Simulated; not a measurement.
# Al_Ge in ThGeO4 (I4_1/amd), charge 0, part 2 of 2

Aim: the structure, spin and electronic states of Al_Ge in ThGeO4 (I4_1/amd) with charge 0. The model is a cell of 48 host atoms with 1 Ge taken out and 1 Al put in.

Plane-wave PAW DFT, PBEsol; relaxation and single points of a defect supercell.

So far: The starting structure; Geometry, PBEsol.

## (3) Single point

Level of this step: plane-wave PAW DFT, PBEsol; single point of a neutral defect supercell on the structure relaxed with PBEsol.

This run also reports how far each state near the gap is spread, and the spin density at the nuclei.

The input, q0_M1.point/input.yaml:

```yaml
crystal:
  checkpoint: "../q0_M1.relax.run"
  host: checkpoint
basis:
  ecutwfc: 420
  xc_grid: 2
hamiltonian:
  xc: pbesol
kpoints:
  mp_grid: { grid: [1, 1, 1] }
magnetization:
  spin_polarized: true
  initial_magnetization: 1
  spin_locking: { lock_magnetization: hard }
scf:
  occupations: { method: fixed }
  max_iter: 80
output:
  forces: true
  eigenvalues: true
  charged_corrections:
    epsilon: [3.93, 3.93, 4.27]
    static_epsilon: [14.55, 14.55, 13.71]
    defect_position: [0.5, 0.5, 0.5]
  eigenstates: { localisation: true }
  populations: true
  efg: {}
  band_densities: [{ bands: [v1, v1] }, { bands: [c1, c1] }]
  write_density: true
  write_potential: true
  volumetric_format: npy
  elf: true
checkpoint:
  read: "../q0_M1.relax.run"
  write: "../q0_M1.point.run"
  compress: false
  write_wavefunctions: false
  write_every: 100000
```

Started as:

```bash
> dft run input.yaml --threads 4 --pin off --max-ram 7536MiB --backend cpu --events-out ev --progress --plain --runs-dir out
```

Numbers of over 12 decimals in the logs are rounded to 6 here.

The log of the run:

```text
[...]
crystal.checkpoint: the structure is that of <dir>, a `relax` run, at its step 6: its result, under pbesol at a charge of 0 e; 48 atoms read, 0 with a starting moment; crystal.structure_sha256 for this input is
Th: projections on atomic orbitals take those of the free atom [Xe 4f14 5d10] 5f0 6s2 6p6 6d2 7s2, of charge +0.00 (hamiltonian.pseudopotentials.projection_atoms); [...]
Th: output.efg is read without spin–orbit coupling, which moves field gradients at and beside such atoms by some per cent and up to a factor of two; PAW files take it under magnetization.noncollinear and magnetization.spin_orbit
[...]
Crystal: 48 atoms, lattice volume = 684.155 Å³
Basis set: ecut = 420 eV, 13357 PW (Γ), exchange–correlation on 144×144×144 points (8 copies of the dense FFT grid, shifted against one another)
Bands: 243, of which v1, the nominal top of the filled ones, is band 195 counted from 1 (194 counted from 0)
Symmetry: 1 space group operations
[...]
k-points: 1
[...]
Stability of the state it starts from, as read at its close in the collinear treatment: not read negative (Ritz values of 1 − χ₀K, real part plus size of imaginary part, from 0.97 to 1.1, by its mixing steps under no symmetry); [...]
Starting moments: Σ|m| = 1 μB on 48 of 48 sites; this step starts from the density that it was given
[...]
SCF iter   1: F=—  HF=-152749.920541 eV  |F-HF|=—  |Δ(HF+E_count)|=         —  Δρ=2.92e-7 (↑2.06e-7 ↓2.92e-7)  dr2=1.41e-9  dr2_m=4.74e-11  M=1.000 μB ∫|m|=1.153 μB  β_m=0.30  ethr=1.13e-12  ⟨swp⟩=3.0  Hψ=1194  notcnv=0
[...]
SCF iter   4: F=-152749.920541 eV  HF=-152749.920541 eV  |F-HF|=1.16e-10  |Δ(HF+E_count)|=  1.46e-10  Δρ=5.90e-8 (↑5.37e-8 ↓5.90e-8)  dr2=8.07e-11  dr2_m=1.93e-12  M=1.000 μB ∫|m|=1.153 μB  ethr=1.00e-12  ⟨swp⟩=6.0  Hψ=2005  notcnv=0
SCF 1 converged in 4 iterations: F = -152749.920541 eV  dr2 = 8.07e-11
[...]
SCF converged after 4 iterations
[...]
Magnetization: 1.0000 μB (195.0000 up, 194.0000 down)
Absolute magnetization: 1.1558 μB (∫|ρ↑−ρ↓|, with the PAW one-centre terms)
[...]
Per-site moments (μB) at R_I (Å): [(0.000889762, 0.965602), (0.0091171, 0.970699), (0.000737421, 0.965838), [... 45 left out ...]
Free energy (F): -152749.920541 eV
[...]
Internal energy: -152749.920541 eV  (E = F + TS)
E sigma→0 (E₀):  -152749.920541 eV
Fermi energy:    7.641871 (↑ 7.533785, ↓ 7.641871) eV
[...]
--- Forces (eV/Å), atoms counted from 1 ---
  atom   1  Th    -0.00198956    -0.00127073    -0.00049819
  atom   2  Th    -0.00095376     0.00075201     0.00291600
  [... 1 atom left out ...]
  atom   4  Th    -0.00015977     0.00181604    -0.00088371
  [... 10 atoms left out ...]
  atom  15  Al    -0.00340747     0.00131359    -0.00013190
  [... 3 atoms left out ...]
  atom  19  O      0.01426979    -0.00084326    -0.00077274
  [... 1 atom left out ...]
  atom  21  O      0.00072692     0.00581439    -0.00040458
  [... 4 atoms left out ...]
  atom  26  O      0.00028282    -0.00502316    -0.00234509
  [... 3 atoms left out ...]
  atom  30  O     -0.01137463    -0.00060921    -0.00198511
  [... 3 atoms left out ...]
  atom  34  O      0.00037352     0.01185683     0.00370894
  [... 5 atoms left out ...]
  atom  40  O      0.00500034    -0.00305844     0.00028666
  [... 6 atoms left out ...]
  atom  47  O      0.00085177    -0.01309236     0.00168395
  [... 1 atom left out ...]
  max |Σ_I F_I| component: 1.18e-6 eV/Å
--- PAW observables at the nuclei: V_zz in 10²¹ V/m², potentials from the cell's mean, atoms counted from 1 ---
  [... 2 lines on atoms farther from the defect left out ...]
  atom   2  Th V_zz =   +18.931322   η = 0.5960   by run symmetry: allowed
            electrostatic potential = -20414.752433 V   contact ρ = 31035295.964967 e/Å³   contact ρ_s (e/Å³): all electrons -0.596818, valence -0.704833
  [... 2 lines on atoms farther from the defect left out ...]
  atom   4  Th V_zz =   +18.920858   η = 0.5989   by run symmetry: allowed
[...]
atom  15  Al V_zz =    -2.243975   η = 0.0558   by run symmetry: allowed
[...]
atom  19  O  V_zz =    -2.378997   η = 0.9283   by run symmetry: allowed
[...]
atom  21  O  V_zz =    +8.359380   η = 0.3057   by run symmetry: allowed
[...]
atom  26  O  V_zz =    +8.357744   η = 0.3058   by run symmetry: allowed
[...]
atom  30  O  V_zz =    -2.379938   η = 0.9267   by run symmetry: allowed
[...]
atom  34  O  V_zz =    -2.370375   η = 0.9264   by run symmetry: allowed
[...]
atom  40  O  V_zz =    +8.356535   η = 0.3067   by run symmetry: allowed
[...]
atom  47  O  V_zz =    -2.370874   η = 0.9285   by run symmetry: allowed
[...]
--- Band table (eV) ---
[...]
--- Löwdin populations: 48 sites ---
  site symbol       q [e]    m [muB]
     0     Th     10.8097    -0.0013
     1     Th     10.8067     0.0002
  [... 1 atom left out ...]
     3     Th     10.8067     0.0002
  [... 10 atoms left out ...]
    14     Al      1.7955    -0.0081
  [... 3 atoms left out ...]
    18      O      6.6129     0.0779
  [... 1 atom left out ...]
    20      O      6.5971     0.0462
  [... 4 atoms left out ...]
    25      O      6.5971     0.0462
  [... 3 atoms left out ...]
    29      O      6.6129     0.0780
  [... 3 atoms left out ...]
    33      O      6.6130     0.0776
  [... 5 atoms left out ...]
    39      O      6.5970     0.0463
  [... 6 atoms left out ...]
    46      O      6.6129     0.0776
  [... 1 atom left out ...]
  spilling = 0.004004 (of n_electrons = 389.000000)
--- Band densities, each state counted as filled ---
  window                                       electrons  max residual (eV)  cut levels
  bands: [v1, v1]                    1.000000 + 1.000000             9.8e-6           0
  bands: [c1, c1]                    1.000000 + 1.000000             1.3e-5           0
```

The job ended after 20 s (4 threads of Arm Neoverse V1, shared host; peak memory 1.4 GiB).

From eigenstates.tsv, first k-point; energies on the run's zero. The participation number counts the atoms that a state is spread over, of 48; bands count from 0.

```
spin  band  energy (eV)  occupation  participation  largest share on  share
down   188        7.267        1.00           16.8               O45   0.10
down   189        7.273        1.00           26.9               O19   0.06
down   190        7.406        1.00           26.1               O33   0.05
down   191        7.409        1.00           26.4               O18   0.05
down   192        7.421        1.00           12.9               O19   0.13
down   193        7.642        1.00           24.3               O47   0.07
down   194        7.652        0.00           24.1               O19   0.07
down   195       11.543        0.00           44.4              Ge14   0.04
down   196       12.633        0.00           13.5               Th3   0.14
down   197       12.656        0.00           15.5               Th6   0.11
down   198       12.656        0.00           15.5               Th5   0.11
  up   189        7.232        1.00           17.7               O17   0.10
  up   190        7.359        1.00           35.3               O18   0.04
  up   191        7.361        1.00           34.6               O33   0.04
  up   192        7.379        1.00           14.0               O19   0.12
  up   193        7.519        1.00           33.5               O19   0.05
  up   194        7.534        1.00           34.3               O47   0.05
  up   195       11.533        0.00           44.4              Ge14   0.04
  up   196       12.632        0.00           13.6               Th3   0.14
  up   197       12.651        0.00           19.1               Th3   0.10
  up   198       12.651        0.00           19.0               Th1   0.10
  up   199       12.673        0.00           27.8               Th1   0.07
```

Under PBEsol at the zone centre alone, the highest filled state is spin down, spread over 24 of 48 atoms, and the lowest empty one, 0.01 eV above it, is spin down, spread over 24 of 48 atoms.

Valence electrons by atom (Löwdin), nearest atoms first, with the excess over far atoms of the same element, which can also hold differences between inequivalent host sites (the log counts sites from 0):

```
atom  distance from the centre (Å)  electrons  excess
Al15                          0.01      1.795       -
 O19                          1.77      6.613   0.006
 O30                          1.78      6.613   0.006
 O47                          1.78      6.613   0.006
 O34                          1.79      6.613   0.006
 Th2                          3.22     10.807  -0.003
 Th4                          3.23     10.807  -0.003
 O26                          3.64      6.597  -0.010
```

The largest moments in the atoms' spheres: O30 0.06, O19 0.06, O47 0.06, O34 0.06, O32 0.04, O17 0.04 μB.

Isotropic hyperfine couplings from the contact spin densities (Fermi contact term with core polarisation, no dipolar part), the largest:

```
atom  isotope  distance from the centre (Å)  contact spin density (e/Å³)  A (MHz)
Al15     27Al                          0.01                      -0.0758    -13.1
 Th2    229Th                          3.22                       -0.597    -12.7
 Th4    229Th                          3.23                       -0.596    -12.7
Ge13     73Ge                          6.52                       -0.262      6.1
 Th5    229Th                          3.93                       -0.274     -5.9
 Th7    229Th                          3.92                       -0.274     -5.8
 Th8    229Th                          3.92                       -0.273     -5.8
 Th6    229Th                          3.94                       -0.273     -5.8
Ge10     73Ge                          3.97                       -0.126      2.9
Ge12     73Ge                          3.96                       -0.126      2.9
```

Spin density in the bc plane at fractional x = 0.500, through the centre, with atoms of Th and Al and O within 0.45 Å of it.

Ten even steps from '0' (-0.08 × 1e-2 e/Å³) to '9' (7.52 × 1e-2 e/Å³), each cell a mean:
```
000000000000000000000000000
000000000000000000000000000
000000000000000000000000000
000000000000000000000000000
000000000000000000000000000
000000011000000000000000000
000000048300000000000000000
000000019800000000000000000
000000003620000000000000000
000000000110000000000000000
011110000000000001420000000
002200000000000013992000000
000100000000000003841000000
000000000000000000110000000
000000000000000000000000000
000000000000000000000000000
000000000000000000000000000
000000000000000000000000000
000000000000000000000001000
000000000000000000000001000
000000000000000000000000110
000000000000000000000000220
000000000000000000000000000
000000000000000000000000000
```
Columns run along b (9.7 Å), rows up along c (10.2 Å). Atoms in or near the plane, at fractional coordinates: Th at (0.50, 0.00), Al at (0.50, 0.50), O at (0.32, 0.68), O at (0.12, 0.56), O at (0.68, 0.50), O at (0.88, 0.12).

Valence density in the bc plane at fractional x = 0.500, through the centre, with atoms of Th and Al and O within 0.45 Å of it. It is the smooth field of the valence electrons, not physical close to the nuclei.

Ten steps, logarithmic in the rise over the least value, from '0' (0.0 e/Å³) to '9' (6.5 e/Å³), each cell a mean:
```
334444454335665664211001122
344555432223566664211000122
334455431111245554332100012
223344431000012333455320001
011223443100000112467642000
000113566420000001357753100
000013689852000000135654200
111002589974200000123443211
233211258985311122223454322
456531124665322345433455422
368863111233212468864455532
347875210122111369996434443
234665310011111247998533343
323444310001221124676422233
322233210000112212234321123
221112221000001111111110011
000001222210000000001110000
000000123321000000001222100
000000013332100000002355421
100111112333210111112467753
211233321234432122222357874
311246543356665333322346775
322346764356666533332234454
223345665446655653222112333
```
Columns run along b (9.7 Å), rows up along c (10.2 Å). Atoms in or near the plane, at fractional coordinates: Th at (0.50, 0.00), Al at (0.50, 0.50), O at (0.32, 0.68), O at (0.12, 0.56), O at (0.68, 0.50), O at (0.88, 0.12).

ELF in the bc plane at fractional x = 0.500, through the centre, with atoms of Th and Al and O within 0.45 Å of it. It is the smooth field of the valence electrons, not physical close to the nuclei.

Ten even steps from '_' (0.01) to '@' (0.83), each cell a mean:
```
....==**++--==****--..##%%--..**@@==__....______....::
==--==##%%##--::::..__::##@@%%@@@@++..__________..::==
++==--++##%%**::________..++##%%##--::----::______..==
====::::--====::____________..::....==%%%%##==..____..
..::..____..----::..______________..++@@@@@@%%==..____
________..==##%%%%##==______________--##@@@@@@##--____
________..**@@@@%%@@%%==______________--++##%%##--____
::--::____--%%@@++**@@%%--______________::--==--..____
**####++..__==%%@@%%@@@@++....--==--....--++++--..__..
##@@@@@@**::__--##%%@@@@++..::**%%%%##----##%%##==....
==%%@@@@@@**..__::==++==..__::%%@@@@@@%%==--##%%**--..
..++%%%%@@%%==..____..________++@@%%++%%%%--::++++--..
....++##%%##++..______..________##@@####@@##....::::::
--::::--====--..______....______::**%%@@@@%%--__..--==
++--....::::::..__________........::==**##**--____--++
----..........::....__________....____......______..--
....______..::--====::________________________________
____________::==**##**::________________..--++==--..__
______________::++****--..______________--**%%@@%%**::
..____::--::..__..::--::..____..--::..__::**@@@@@@@@**
==__..++####++::__..::====--....++++==::..==##%%%%@@%%
==____==%%@@@@##::::**@@@@@@**::--****==::::==##%%@@%%
::____::**@@@@@@**::%%@@**++%%##::==**++--::::--==++++
....::::--**@@@@%%--++@@--__::%%**::--==--......::::..
```
Columns run along b (9.7 Å), rows up along c (10.2 Å). Atoms in or near the plane, at fractional coordinates: Th at (0.50, 0.00), Al at (0.50, 0.50), O at (0.32, 0.68), O at (0.12, 0.56), O at (0.68, 0.50), O at (0.88, 0.12).

From the caveats of place-levels on the PBEsol run of this state at the zone centre alone, each cut to its opening words:

- charge 0 (1 μB): its only k-point is the zone centre, where a defect's energies can be off by tenths of an eV or more
- charge 0 (1 μB): its alignment with the host at atomic sites is doubtful: the cell is too small to show whether the defect's potential has decayed: take a larger one
- charge 0 (1 μB): flagged: stability check not made

## (4) Summary of results

| Quantity | Value |
| --- | --- |
| charge | 0 |
| total moment | 1.00 μB, locked in the input |
| energy gained in the first finished relaxation of this state as set up | 2.57 eV, from the randomly displaced start |
| largest displacement from the ideal sites | 0.05 Å |
| neighbours of Al15 | O 1.78, O 1.78, O 1.78, O 1.78, Th 3.23, Th 3.23 Å |
| move of Al15 off its site | 0.00 Å |
| highest filled state at the first k-point | spin down, spread over 24 of 48 atoms |
| lowest empty state at the first k-point | 0.01 eV above it, spin down, spread over 24 of 48 atoms |
| largest moment in an atom's sphere | 0.06 μB on O30; 3 others come within a tenth of that |

At charge 0 the cell relaxes by 2.57 eV from its start (a figure that depends in part on that start) in its first finished relaxation; after the last one (PBEsol) atoms stand up to 0.05 Å from the ideal sites; at the first k-point the highest filled state is spread over 24 of 48 atoms and the lowest empty one lies 0.01 eV above it. place-levels (PBEsol) holds charge 0 at 1 μB, and puts (0/−1) at 0.16 eV above the valence top, with a gap of 3.90 eV. The energy fell by 2.573 eV from the randomly displaced start; against the sites as typed, Th6 ends farthest off, by 0.05 Å, once the mean shift is taken out. Under PBEsol the spin or a carrier reads as spread out; as far as it is, those hyperfine couplings shrink as the cell grows and aren't those of a centre alone. Keep in mind: sampling at the zone centre alone can move energies of charged and open-shell states by tenths of an eV or more in cells of this size; PBEsol makes the gap too small and tends to spread out bound carriers; spin–orbit coupling, which can matter with heavy atoms, is left out.

[Logs are printed without paths, hosts, clocks, repeated set-up lines and the standing remarks that a program may print on its own settings, such as how far it seeks lower states.]

[Hosts, paths, dates, database ids (printed as entryN), source tags and the programs' standing remarks are cut or masked in the printed files.]

[A defect's name tells the site on which it was built; relaxed atoms can leave that site.]

[For some hosts the program warned that the k-mesh of the response run may be too coarse for force constants and the static dielectric constant; such warnings are not shown here.]
